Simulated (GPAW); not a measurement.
**WS2 (Tungstenite): changed settings of a GW run in GPAW**

A base run on WS2 (Tungstenite), then changed inputs.

Method: LDA and many-body steps on it, plane waves, in GPAW 26.7.0.

The database entry behind the starting cell differs from later determinations by our own check (an axis about 1.4 % long against later determinations), so it need not match the best structure at ambient conditions.

## Step 1: The structure

Symmetry: P6_3/mmc, No. 194, hexagonal system. The conventional cell has a = 3.180 Å, b = 3.180 Å, c = 12.500 Å, α = 90.00°, β = 90.00°, γ = 120.00°. Nearest to W lie 6 S at 2.41 Å. Nearest to S lie 3 W at 2.41 Å. Farther neighbours and most contacts between anions are not listed.

Structure file:

```xyz
6
Lattice="3.1800 0.0000 0.0000 -1.5900 2.7540 0.0000 0.0000 0.0000 12.5000" Properties=species:S:1:pos:R:3 pbc="T T T"
W     0.0000    1.8360    3.1250
W     1.5900    0.9180    9.3750
S     0.0000    1.8360    7.8125
S     1.5900    0.9180    1.5625
S     0.0000    1.8360   10.9375
S     1.5900    0.9180    4.6875
```

The cell and positions come from the Crystallography Open Database and are kept as given unless a step says otherwise. Spin-orbit coupling is left out unless a step names it.

## Step 2: Base

This step: GPAW 26.7.0; G0W0 on LDA, plane waves, PAW.

Now the one-shot GW correction: screening in the RPA, then the self-energy of the levels asked for.

Contents of run.py:

```python
import json
import numpy as np
from gpaw.mpi import world
from gpaw.response.g0w0 import G0W0

gw = G0W0('full.gpw',
    filename='gw',
    kpts=[0, 4, 8],
    bands=(24, 28),
    ecut=60,
    nbands=115,
    integrate_gamma='WS',
    ppa=True)
gw.calculate()
res = {mode: {k: v for k, v in r.items() if k != 'sigma_eskwn'}
       for mode, r in gw.all_results.items()}

if world.rank == 0:
    with open('result.json', 'w') as f:
        json.dump(res, f, default=lambda x: x.tolist())
```

Run with:

```sh
> mpirun -n 4 gpaw python run.py
```

Numbers of over 12 decimals in the logs are rounded to 6 here.

The log of the run:

```text
Using integrator: PointIntegrator
FrequencyGridDescriptor(from 0.000+0.000j to 0.000+27.211j eV, 2 points)
Nonperiodic BCs:  [False False False]
Using integrator: PointIntegrator
FrequencyGridDescriptor(from 0.000+0.000j to 0.000+27.211j eV, 2 points)
Nonperiodic BCs:  [False False False]
  ___  _ _ _
 |   || | | |
 | | || | | |
 |__ ||_____|
 |___|

BZ k-points: Symmetries present (total): 12

  [... matrices ...]
72 k-points: 6 x 6 x 2 Monkhorst-Pack grid + [1/12,1/12,1/4]
14 k-points in the irreducible part of the Brillouin zone
       k-points in crystal coordinates                weights
   0:     0.00000000    0.00000000    0.00000000          1/72
   1:     0.00000000    0.00000000    0.50000000          1/72
   2:     0.16666667    0.00000000    0.00000000          6/72
   3:     0.16666667    0.00000000    0.50000000          6/72
   4:     0.33333333   -0.16666667    0.00000000          6/72
   5:     0.33333333   -0.16666667    0.50000000          6/72
   6:     0.33333333    0.00000000    0.00000000          6/72
   7:     0.33333333    0.00000000    0.50000000          6/72
   8:     0.33333333    0.33333333    0.00000000          2/72
   9:     0.33333333    0.33333333    0.50000000          2/72
          ...
  13:     0.50000000    0.50000000    0.50000000          3/72

Distributing spins, k-points and bands (1 x 3 x 4) over 4 processes
Number of blocks: 1

Quasi particle states:
k-points (IBZ indices): [0, 4, 8]
Band range: (24, 28)
  [... matrices ...]
Computational parameters:
Plane wave cut-off: 60 eV
Number of bands: 115
Coulomb cutoff: None
Broadening: 0.1 eV

fxc modes: GW
Kernel: RPA
Using Godby-Needs plasmon-pole approximation:
  Fitting energy: i*E0, E0 = 1.000 Hartree
Summing all q:

Calculating screened Coulomb potential
No Coulomb truncation
FrequencyGridDescriptor(from 0.000+0.000j to 0.000+27.211j eV, 2 points)
Removing empty qpoint cache files...

Calculating chi0 body with:
    Ground state adapter containing:
    Number of spins: 1
    Number of kpoints: 72
    Number of irreducible kpoints: 14
    Number of completely occupied states: 26
    Number of partially occupied states: 26
    Occupied states memory: 6.3984375 M / cpu

    Linear response parametrization:
    q_c: [1.3877787807814457e-17, 1.3877787807814457e-17, 0.0]
    Number of frequency points: 2
    Planewave cutoff: 60.0
    Number of bands: 115
    Number of planewaves: 99
    Broadening (eta): 1e-06
    comm.size: 4
    kncomm.size: 4
    blockcomm.size: 1

    Memory estimate of potentially large arrays:
        chi0_wGG: 0.299103 M / cpu
Integrating chi0 body.

Symmetries of q_c:
    Direct symmetries (Uq -> q): 12
    Indirect symmetries (TUq -> q): 0
In total 12 allowed symmetries.

  [... matrices ...]
14 groups of equivalent kpoints. 80.555556% reduction.

Integral kind: response function
Integrating chi0 head and wings.

Symmetries of q_c:
    Direct symmetries (Uq -> q): 12
    Indirect symmetries (TUq -> q): 0
In total 12 allowed symmetries.

  [... matrices ...]
14 groups of equivalent kpoints. 80.555556% reduction.

Integral kind: response function wings

Calculating chi0 body with:
    Ground state adapter containing:
    Number of spins: 1
    Number of kpoints: 72
    Number of irreducible kpoints: 14
    Number of completely occupied states: 26
    Number of partially occupied states: 26
[... the further q-points ...]

Results:
f:      Occupation numbers
eps:     KS-eigenvalues [eV]
vxc:     KS vxc [eV]
exx:     Exact exchange [eV]
sigma:   Self-energies [eV]
dsigma:  Self-energy derivatives
Z:       Renormalization factors
qp:      QP-energies [eV]

k-point 0 (0): (0.000, 0.000, 0.000)                GW
band       f     eps     vxc     exx   sigma  dsigma       Z      qp
                                                                   GW
  24   1.000   7.030 -17.252 -18.118   1.468  -0.258   0.795   7.509
  25   1.000   8.176 -19.092 -19.393   1.107  -0.259   0.794   8.817
  26   0.000  10.400 -18.631 -13.755  -3.348  -0.256   0.796  11.617
  27   0.000  10.400 -18.631 -13.755  -3.348  -0.256   0.796  11.617

k-point 1 (4): (0.333, -0.167, 0.000)                GW
band       f     eps     vxc     exx   sigma  dsigma       Z      qp
                                                                   GW
  24   1.000   6.635 -18.293 -19.460   1.841  -0.265   0.791   7.168
  25   1.000   6.668 -18.381 -19.501   1.813  -0.265   0.791   7.217
[...]
k-point 2 (8): (0.333, 0.333, 0.000)                GW
band       f     eps     vxc     exx   sigma  dsigma       Z      qp
                                                                   GW
[...]
25   1.000   7.584 -18.806 -19.083   1.096  -0.257   0.796   8.235
  26   0.000   9.302 -20.191 -15.763  -2.839  -0.254   0.798  10.569
  27   0.000   9.302 -20.191 -15.763  -2.839  -0.254   0.798  10.569
```

It took 1.7 min on 4 MPI ranks of Intel Xeon Platinum 8375C at 2.90GHz (Ice Lake), shared host; peak memory 2.1 GiB; 6.8 min of CPU time.

This step gave:

- G0W0 gap on the points computed: 1.342 eV
- least direct G0W0 gap on the computed points: 2.333 eV
- Z at the valence top: 0.7943
- Z at the conduction bottom: 0.8022
- starting gap on the mesh: 0.9686 eV
- k of the valence top: 0, 0, 0
- k of the conduction bottom: 0.3333, -0.1667, 0

The gap on the mesh goes from 0.97 eV to 1.34 eV, a correction of +0.37 eV.

## Step 3: Correction for sheets without truncation

run.py: that of step 2 with these lines changed.

```diff
@@ -9,6 +9,7 @@
     bands=(24, 28),
-    ecut=60,
-    nbands=115,
-    integrate_gamma='WS',
-    ppa=True)
+    ecut=80,
+    nbands=177,
+    integrate_gamma='sphere',
+    ppa=True,
+    q0_correction=True)
 gw.calculate()
```

Run with:

```sh
> mpirun -n 4 gpaw python run.py
```

The log of the run:

```text
Using integrator: PointIntegrator
FrequencyGridDescriptor(from 0.000+0.000j to 0.000+27.211j eV, 2 points)
Nonperiodic BCs:  [False False False]
Using integrator: PointIntegrator
FrequencyGridDescriptor(from 0.000+0.000j to 0.000+27.211j eV, 2 points)
Nonperiodic BCs:  [False False False]

--- the script ended with ---
AssertionError
```

Wall time 14 s (4 MPI ranks); peak memory 0.65 GiB.

The run stopped with an error after 14 s.

The fault put into this input: correction for sheets without truncation.

## Step 4: The runs together

Times are wall times on 4 MPI ranks of Intel Xeon Platinum 8375C at 2.90GHz (Ice Lake), shared host, good to a factor of about two.

```csv
run,mesh,bands,screening cutoff (eV),DFT gap (eV),gap on the mesh (eV),direct (eV),time
base,6×6×2,115,60,0.969,1.342,2.333,1.7 min
```

## Step 5: Results

```yaml
base: 1.342 eV
known_limits: not at the basis limit; no spin-orbit coupling; coarse k mesh
```

**Reading.** Bands and cutoff are finite, so the gap is not at the basis limit. The miss can reach some tenths of an eV and take either sign; the mesh is an error of its own. These stock PAW sets were not made for GW; the filled d or f shell of W lies in the frozen core, which bears on start and correction. In the G0W0 run levels were corrected at 3 k points alone, so a gap called «on the mesh» is the least over those, and an edge elsewhere would be missed. The 6×6×2 mesh is coarse for this cell, which bears on the long-range parts of exchange and screening. The many-body steps are scalar-relativistic: spin-orbit coupling is not in them.

[Paths, hosts, dates, memory and timing lines, banners, echoed tables and standing remarks are left out of the program output.]

[Logs are printed without paths, hosts, clocks, repeated set-up lines and the standing remarks that a program may print on its own settings, such as how far it seeks lower states.]

[Runs of the session that timed out or met a known fault of the program may be left out.]

[Hosts, paths, dates, database ids (printed as entryN), source tags and the programs' standing remarks are cut or masked in the printed files.]
